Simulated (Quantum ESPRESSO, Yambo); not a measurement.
An input for Yambo 5.3.0 (CdSe (F-43m)):

```
HF_and_locXC
gw0
dyson
ppa
em1d
rim_cut
RandQpts= 1000000
RandGvec= 1 RL
EXXRLvcs= 104 Ry
VXCRLvcs= 416 Ry
Chimod= "HARTREE"
% BndsRnXp
 1 | 173 |
%
NGsBlkXp= 15.5 Ry
% LongDrXp
 1 | 1 | 1 |
%
% GbndRnge
 1 | 173 |
%
DysSolver= "n"
ExtendOut
PPAPntXp= 27.21138 eV
% QPkrange
 1 | 1 | 21 | 24 |
%
UseNLCC
```

```sh
OMP_NUM_THREADS=1 mpirun -n 8 yambo -F gw6.in -J gw6,gw2_W -C gw6 > gw6.log
```

The stored states that it reads are on a 4×4×4 mesh. It takes space group F-43m (No. 216, cubic). Conventional cell: a = 6.141 Å, b = 6.141 Å, c = 6.141 Å, α = 90.00°, β = 90.00°, γ = 90.00°. Nearest to Cd lie 4 Se at 2.66 Å. Nearest to Se lie 4 Cd at 2.66 Å. Farther neighbours and most contacts between anions are not listed.

Question: How long will it take on 8 MPI ranks of Arm Neoverse V1, shared host, and how much memory?

It took 54 s; on shared hardware allow 27 s to 1.8 min. Peak host memory was 4.6 GiB.

The screening grows as filled bands × empty bands × pairs of k points, times the square of the screening basis for the matrix.

[Paths, hosts, dates, memory and timing lines, banners, echoed tables and standing remarks are left out of the program output.]

[Logs are printed without paths, hosts, clocks, repeated set-up lines and the standing remarks that a program may print on its own settings, such as how far it seeks lower states.]

[Runs of the session that timed out or met a known fault of the program may be left out.]

[Hosts, paths, dates, database ids (printed as entryN), source tags and the programs' standing remarks are cut or masked in the printed files.]

[This study's Quantum ESPRESSO runs used version 7.5.]
